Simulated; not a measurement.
# Na2MgCl4 (Pbam): Br_Cl, q = +1, part 2 of 3

How does the lattice of Na2MgCl4 (Pbam) respond to Br_Cl at charge +1, and which states lie at the filling edge? The model is a cell of 42 host atoms with 1 Cl taken out and 1 Br put in.

Plane-wave PAW DFT, PBEsol; relaxation and single points of a defect supercell at fixed charge in a uniform background.

So far: Starting point; Geometry, PBEsol.

## Step 3: Single point

Level of this step: plane-wave PAW DFT, PBEsol; single point of a charged defect supercell on the structure relaxed with PBEsol.

This run also reports how far each state near the gap is spread, and the spin density at the nuclei.

qp1_M1.point/input.yaml reads:

```yaml
crystal:
  checkpoint: "../qp1_M1.relax.run"
  host: checkpoint
total_charge: 1
basis:
  ecutwfc: 420
  xc_grid: 2
hamiltonian:
  xc: pbesol
kpoints:
  mp_grid: { grid: [1, 1, 1], shift: [0.25, 0.25, 0.25] }
magnetization:
  spin_polarized: true
  initial_magnetization: 1
  spin_locking: { lock_magnetization: hard }
scf:
  occupations: { method: fixed }
  max_iter: 100
output:
  forces: true
  eigenvalues: true
  charged_corrections:
    epsilon: [2.7, 2.76, 2.77]
    static_epsilon: [6.43, 8.7, 6.62]
    defect_position: [0.620101, 0.30343, 0.666667]
  eigenstates: { localisation: true }
  populations: true
  efg: {}
checkpoint:
  read: "../qp1_M1.relax.run"
  write: "../qp1_M1.point.run"
  compress: false
  write_wavefunctions: false
  write_every: 100000
```

Launch:

```sh
dft run input.yaml --threads 2 --pin off --max-ram 3768MiB --backend cpu --events-out ev --progress --plain --runs-dir out
```

Numbers of over 12 decimals in the logs are rounded to 6 here.

The log of the run:

```text
[...]
crystal.checkpoint: the structure is that of <dir>, a `relax` run, at its step 5: its result, under pbesol at a charge of 1 e; 42 atoms read, 0 with a starting moment; crystal.structure_sha256 for this input is
[...]
Crystal: 42 atoms, lattice volume = 922.779 Å³
Basis set: ecut = 420 eV, 18023 PW (Γ), exchange–correlation on 96×160×160 points (8 copies of the dense FFT grid, shifted against one another)
Bands: 210, of which v1, the nominal top of the filled ones, is band 168 counted from 1 (167 counted from 0)
Symmetry: 1 space group operations
[...]
k-points: 1
[...]
Stability of the state it starts from, as read at its close in the collinear treatment: not read negative (Ritz values of 1 − χ₀K, real part plus size of imaginary part, from 0.99 to 1.2, by its mixing steps under no symmetry); [...]
Starting moments: Σ|m| = 1 μB on 42 of 42 sites; this step starts from the density that it was given
[...]
SCF iter   1: F=—  HF=-56396.089242 eV  |F-HF|=—  |Δ(HF+E_count)|=         —  Δρ=3.23e-7 (↑2.35e-7 ↓3.23e-7)  dr2=3.12e-9  dr2_m=1.22e-10  M=1.000 μB ∫|m|=1.056 μB  β_m=0.30  ethr=2.92e-12  ⟨swp⟩=3.5  Hψ=1031  notcnv=0
[...]
SCF iter   2: F=-56396.089242 eV  HF=-56396.089242 eV  |F-HF|=2.12e-9  |Δ(HF+E_count)|=   1.27e-9  Δρ=2.02e-7 (↑1.78e-7 ↓2.02e-7)  dr2=1.37e-9  dr2_m=3.16e-11  M=1.000 μB ∫|m|=1.056 μB  ethr=1.00e-12  ⟨swp⟩=2.0  Hψ=478  notcnv=0
SCF 1 converged in 2 iterations: F = -56396.089242 eV  dr2 = 1.37e-9
[...]
SCF converged after 2 iterations
[...]
Magnetization: 1.0000 μB (168.0000 up, 167.0000 down)
Absolute magnetization: 1.0538 μB (∫|ρ↑−ρ↓|, with the PAW one-centre terms)
[...]
Per-site moments (μB) at R_I (Å): [(0.000183327, 1.143131), (0.000102184, 1.139889), (4.3212788586612886e-5, 1.138076), [... 39 left out ...]
Free energy (F): -56396.089242 eV
[...]
Internal energy: -56396.089242 eV  (E = F + TS)
E sigma→0 (E₀):  -56396.089242 eV
Fermi energy:    1.849237 (↑ 1.833792, ↓ 1.849237) eV
[...]
--- Forces (eV/Å), atoms counted from 1 ---
  atom   1  Na     0.00061966     0.00521982     0.00010388
  atom   2  Na    -0.00037675    -0.00294964    -0.00283904
  [... 13 atoms left out ...]
  atom  16  Na    -0.00031721     0.00071671    -0.00314618
  atom  17  Na     0.00140071     0.00155289     0.00172874
  [... 9 atoms left out ...]
  atom  27  Cl     0.00031542    -0.00704816     0.00366424
  atom  28  Cl     0.00755178    -0.00897311     0.00136551
  [... 1 atom left out ...]
  atom  30  Na    -0.00084437     0.00381337    -0.00078506
  atom  31  Na    -0.00328210     0.00731180    -0.00269347
  [... 1 atom left out ...]
  atom  33  Mg     0.01370327     0.02200791     0.01293420
  [... 3 atoms left out ...]
  atom  37  Br    -0.00742163    -0.01050839    -0.00382847
  [... 3 atoms left out ...]
  atom  41  Cl    -0.00996744    -0.00619091    -0.00145796
  atom  42  Cl     0.00904264    -0.00301737    -0.00348959
  max |Σ_I F_I| component: 4.72e-5 eV/Å
--- PAW observables at the nuclei: V_zz in 10²¹ V/m², potentials from the cell's mean, atoms counted from 1 ---
  [... 30 lines on atoms farther from the defect left out ...]
  atom  16  Na V_zz =    -0.408974   η = 0.9281   by run symmetry: allowed
            electrostatic potential = -975.691707 V   contact ρ = 5875.900464 e/Å³   contact ρ_s (e/Å³): all electrons -0.010396, valence -0.009918
  atom  17  Na V_zz =    -0.476692   η = 0.6932   by run symmetry: allowed
[...]
atom  27  Cl V_zz =    +1.960569   η = 0.4981   by run symmetry: allowed
[...]
atom  28  Cl V_zz =    +2.421892   η = 0.8137   by run symmetry: allowed
[...]
atom  30  Na V_zz =    -0.402397   η = 0.9355   by run symmetry: allowed
[...]
atom  31  Na V_zz =    -0.474215   η = 0.6988   by run symmetry: allowed
[...]
atom  33  Mg V_zz =    +0.329402   η = 0.0342   by run symmetry: allowed
[...]
atom  37  Br V_zz =   +20.944222   η = 0.6308   by run symmetry: allowed
[...]
atom  41  Cl V_zz =    +1.767956   η = 0.6657   by run symmetry: allowed
[...]
atom  42  Cl V_zz =    -1.982516   η = 0.9640   by run symmetry: allowed
[...]
F Makov-Payne    = n/a  (the rows are of the electrons' constant alone; dft place-levels tells what screens the charge)
[...]
--- Band table (eV) ---
[...]
--- Löwdin populations: 42 sites ---
  site symbol       q [e]    m [muB]
     0     Na      8.3042    -0.0006
     1     Na      8.3043    -0.0004
  [... 13 atoms left out ...]
    15     Na      8.3138    -0.0013
    16     Na      8.3153    -0.0012
  [... 9 atoms left out ...]
    26     Cl      7.6170     0.0619
    27     Cl      7.6214     0.0577
  [... 1 atom left out ...]
    29     Na      8.3136    -0.0012
    30     Na      8.3153    -0.0012
  [... 1 atom left out ...]
    32     Mg      8.5103    -0.0016
  [... 3 atoms left out ...]
    36     Br      7.4230     0.2307
  [... 3 atoms left out ...]
    40     Cl      7.6218     0.0549
    41     Cl      7.6239     0.0536
  spilling = 0.003986 (of n_electrons = 335.000000)
```

It took 32 s on 2 threads of Arm Neoverse V2, shared host; peak memory 2 GiB.

States next to the filling edge at the first k-point, on the run's own zero (eigenstates.tsv). The participation number counts the atoms that a state is spread over, of 42; bands count from 0.

```tsv
spin	band	energy (eV)	occupation	participation	largest share on	share
down	161	1.679	1.00	20.9	Cl14	0.10
down	162	1.702	1.00	21.6	Cl21	0.08
down	163	1.724	1.00	19.6	Cl14	0.10
down	164	1.756	1.00	15.9	Br37	0.13
down	165	1.804	1.00	13.1	Br37	0.18
down	166	1.849	1.00	10.5	Br37	0.26
down	167	1.926	0.00	13.7	Br37	0.21
down	168	7.607	0.00	39.1	Mg33	0.04
down	169	8.347	0.00	37.0	Mg34	0.05
down	170	8.495	0.00	38.2	Mg33	0.05
down	171	8.574	0.00	28.2	Mg19	0.08
up	162	1.664	1.00	22.5	Br37	0.07
up	163	1.676	1.00	20.5	Cl41	0.08
up	164	1.703	1.00	17.1	Br37	0.14
up	165	1.747	1.00	19.8	Cl11	0.09
up	166	1.791	1.00	12.8	Br37	0.20
up	167	1.834	1.00	23.1	Br37	0.10
up	168	7.598	0.00	39.0	Mg33	0.04
up	169	8.332	0.00	36.9	Mg34	0.05
up	170	8.484	0.00	37.8	Mg33	0.06
up	171	8.565	0.00	28.3	Mg19	0.08
up	172	8.755	0.00	31.9	Mg6	0.06
```

Under PBEsol at one point at (¼, ¼, ¼), the highest filled state is spin down, spread over 11 of 42 atoms, and the lowest empty one, 0.08 eV above it, is spin down, spread over 14 of 42 atoms.

Valence electrons by atom (Löwdin), nearest atoms first, with the excess over far atoms of the same element, which can also hold differences between inequivalent host sites (the log counts sites from 0):

```tsv
atom	distance from the centre (Å)	electrons	excess
Br37	0.11	7.423	-
Mg33	2.59	8.510	0.011
Na31	2.90	8.315	0.010
Na17	2.91	8.315	0.010
Na16	2.92	8.314	0.009
Na30	2.93	8.314	0.009
Cl41	3.51	7.622	-0.016
Cl27	3.52	7.617	-0.021
```

The largest moments in the atoms' spheres: Br37 0.17, Cl35 0.06, Cl27 0.05, Cl28 0.05, Cl41 0.04, Cl42 0.04 μB.

Isotropic hyperfine couplings from the contact spin densities (Fermi contact term with core polarisation, no dipolar part), the largest:

```tsv
atom	isotope	distance from the centre (Å)	contact spin density (e/Å³)	A (MHz)
Br37	79Br	0.11	-0.0460	-7.7
Na16	23Na	2.92	-0.0104	-1.8
Na30	23Na	2.93	-0.00988	-1.7
Na17	23Na	2.91	-0.00851	-1.5
Cl27	35Cl	3.52	0.0229	1.5
Na31	23Na	2.90	-0.00825	-1.4
Cl35	35Cl	3.66	0.0212	1.4
Cl28	35Cl	3.53	0.0206	1.3
Cl41	35Cl	3.51	0.0202	1.3
Cl42	35Cl	3.55	0.0190	1.2
```

## Step 4: One more run at this charge

The first relaxation is repeated from another random start, with a change in its input.

qp1_M1.try0/input.yaml reads:

```yaml
crystal:
  lattice:
    - [6.87985061, 0.0, 0.0]
    - [0.0, 11.78917421, 0.0]
    - [0.0, 0.0, 11.37719258]
  atoms:
    - { symbol: Na, position: [0.08588898, 0.6808967, 0.16666667] }
    - { symbol: Na, position: [0.91411102, 0.3191033, 0.16666667] }
[... 13 atom lines left out ...]
    - { symbol: Na, position: [0.91411102, 0.3191033, 0.5] }
    - { symbol: Na, position: [0.41411102, 0.1808967, 0.5] }
[... 8 atom lines left out ...]
    - { symbol: Cl, position: [0.76370264, 0.04401789, 0.5] }
    - { symbol: Cl, position: [0.73629736, 0.54401789, 0.5] }
    - { symbol: Cl, position: [0.26370264, 0.45598211, 0.5] }
[... 1 atom line left out ...]
    - { symbol: Na, position: [0.91411102, 0.3191033, 0.83333333] }
    - { symbol: Na, position: [0.41411102, 0.1808967, 0.83333333] }
[... 1 atom line left out ...]
    - { symbol: Mg, position: [0.5, 0.5, 0.66666667] }
[... 1 atom line left out ...]
    - { symbol: Cl, position: [0.12053902, 0.19631038, 0.66666667] }
[... 1 atom line left out ...]
    - { symbol: Br, position: [0.62053902, 0.30368962, 0.66666667] }
[... 3 atom lines left out ...]
    - { symbol: Cl, position: [0.73629736, 0.54401789, 0.83333333] }
    - { symbol: Cl, position: [0.26370264, 0.45598211, 0.83333333] }
  host:
    repeats: [1, 1, 3]
    atoms:
      - { symbol: Na, position: [0.08588898, 0.6808967, 0.5] }
      - { symbol: Na, position: [0.91411102, 0.3191033, 0.5] }
      # ... 12 more atoms of the perfect host
total_charge: 1
basis:
  ecutwfc: 420
  xc_grid: 2
hamiltonian:
  xc: pbesol
kpoints:
  mp_grid: { grid: [1, 1, 1], shift: [0.25, 0.25, 0.25] }
magnetization:
  spin_polarized: true
  initial_magnetization: 1
  spin_locking: { lock_magnetization: hard }
scf:
  occupations: { method: fixed }
  max_iter: 100
output:
  forces: true
  charged_corrections:
    epsilon: [2.7, 2.76, 2.77]
    static_epsilon: [6.43, 8.7, 6.62]
    defect_position: [0.620101, 0.30343, 0.666667]
relax:
  f_tol: 0.05
  max_steps: 40
  random_displacement: { seed: 5192 }
```

The log of the run:

```text
[...]
Crystal: 42 atoms, lattice volume = 922.779 Å³
Basis set: ecut = 420 eV, 18023 PW (Γ), exchange–correlation on 96×160×160 points (8 copies of the dense FFT grid, shifted against one another)
Bands: 210, of which v1, the nominal top of the filled ones, is band 168 counted from 1 (167 counted from 0)
Symmetry: 1 space group operations
k-points: 1
[...]
Starting moments: Σ|m| = 1 μB on 42 of 42 sites
[...]
SCF iter   1: F=—  HF=-56414.518150 eV  |F-HF|=—  |Δ(HF+E_count)|=         —  Δρ=3.54e-2 (↑3.20e-2 ↓3.54e-2)  dr2=3.85e1  dr2_m=7.51e-2  M=1.000 μB ∫|m|=1.022 μB  β_m=0.30  ethr=3.10e-3  ⟨swp⟩=6.0  Hψ=1230  notcnv=0  defer=72
[...]
SCF iter  14: F=-56395.582784 eV  HF=-56395.582784 eV  |F-HF|=2.50e-7  |Δ(HF+E_count)|=   8.43e-6  Δρ=9.87e-6 (↑3.58e-6 ↓9.87e-6)  dr2=3.43e-6  dr2_m=1.58e-7  M=1.000 μB ∫|m|=1.055 μB  ethr=5.08e-9  ⟨swp⟩=3.0  Hψ=829  notcnv=0
SCF 1 converged in 14 iterations: F = -56395.582784 eV  dr2 = 3.43e-6
[...]
relax step   1: F+E_penalty+E_count = -56395.58278420 eV  Δ(F+E_penalty+E_count) = +0.000e0 eV  max|allowed force component| = 1.520e0 eV/Å  Δτ_max = 0.0000 Å  (14 SCF iters, dr2 threshold 6.25e-5 eV, accepted)
[...]
relax step   2: F+E_penalty+E_count = -56395.95030386 eV  Δ(F+E_penalty+E_count) = -3.675e-1 eV  max|allowed force component| = 6.871e-1 eV/Å  Δτ_max = 0.1536 Å  (10 SCF iters, dr2 threshold 1.00e-4 eV, accepted)
[...]
atom  16  Na    -0.01282111     0.00021764    -0.00239059
  atom  17  Na    -0.00357261     0.00282013    -0.00908386
  [... 9 atoms left out ...]
  atom  27  Cl    -0.00295744    -0.00203734     0.00957983
  atom  28  Cl     0.01184416    -0.00470955     0.01500383
  [... 1 atom left out ...]
  atom  30  Na    -0.00692886     0.00269981     0.00584957
  atom  31  Na    -0.00496738     0.00665729     0.00790585
  [... 1 atom left out ...]
  atom  33  Mg     0.00483473     0.00919026     0.00902566
  [... 3 atoms left out ...]
  atom  37  Br     0.02038842    -0.00961347    -0.00036148
  [... 3 atoms left out ...]
  atom  41  Cl     0.00326396     0.00316857    -0.00288088
  atom  42  Cl     0.01065909     0.00118906    -0.00973129
  max |Σ_I F_I| component: 3.98e-5 eV/Å
[...]
--- Band table (eV) ---
[...]
--- Relaxed structure (5 steps of the walk, 5 accepted, 0 SCFs on fresh bases) ---
  F+E_penalty+E_count = -56396.08926731 eV   max|allowed force component| = 3.846e-2 eV/Å
  atoms:
    - { symbol: Na, position: [0.084229, 0.681394, 0.165934] }
    - { symbol: Na, position: [0.914502, 0.318601, 0.166290] }
    [... 13 atoms left out ...]
    - { symbol: Na, position: [0.931111, 0.322741, 0.491983] }
    - { symbol: Na, position: [0.410996, 0.169469, 0.491358] }
    [... 9 atoms left out ...]
    - { symbol: Cl, position: [0.736736, 0.545775, 0.501023] }
    - { symbol: Cl, position: [0.271513, 0.455143, 0.503170] }
    [... 1 atom left out ...]
    - { symbol: Na, position: [0.930333, 0.323254, 0.840550] }
    - { symbol: Na, position: [0.410386, 0.171227, 0.840483] }
    [... 1 atom left out ...]
    - { symbol: Mg, position: [0.499458, 0.511819, 0.667340] }
    [... 3 atoms left out ...]
    - { symbol: Br, position: [0.627720, 0.295486, 0.664534] }
    [... 3 atoms left out ...]
    - { symbol: Cl, position: [0.736683, 0.545574, 0.831644] }
    - { symbol: Cl, position: [0.269736, 0.456308, 0.831281] }
[key lines of the parts left out:]
SCF converged after 10 iterations
Magnetization: 1.0000 μB (168.0000 up, 167.0000 down)
Free energy (F): -56396.089267 eV
Fermi energy:    1.851468 (↑ 1.834925, ↓ 1.851468) eV
```

It took 2.7 min on 2 threads; peak memory 2 GiB.

What was changed: loose forces. The energy stays within 0.1 meV, so this change doesn't matter here.

(Continued in part 3 of 3.)

[Logs are printed without paths, hosts, clocks, repeated set-up lines and the standing remarks that a program may print on its own settings, such as how far it seeks lower states.]

[Hosts, paths, dates, database ids (printed as entryN), source tags and the programs' standing remarks are cut or masked in the printed files.]

[A defect's name tells the site on which it was built; relaxed atoms can leave that site.]

[For some hosts the program warned that the k-mesh of the response run may be too coarse for force constants and the static dielectric constant; such warnings are not shown here.]
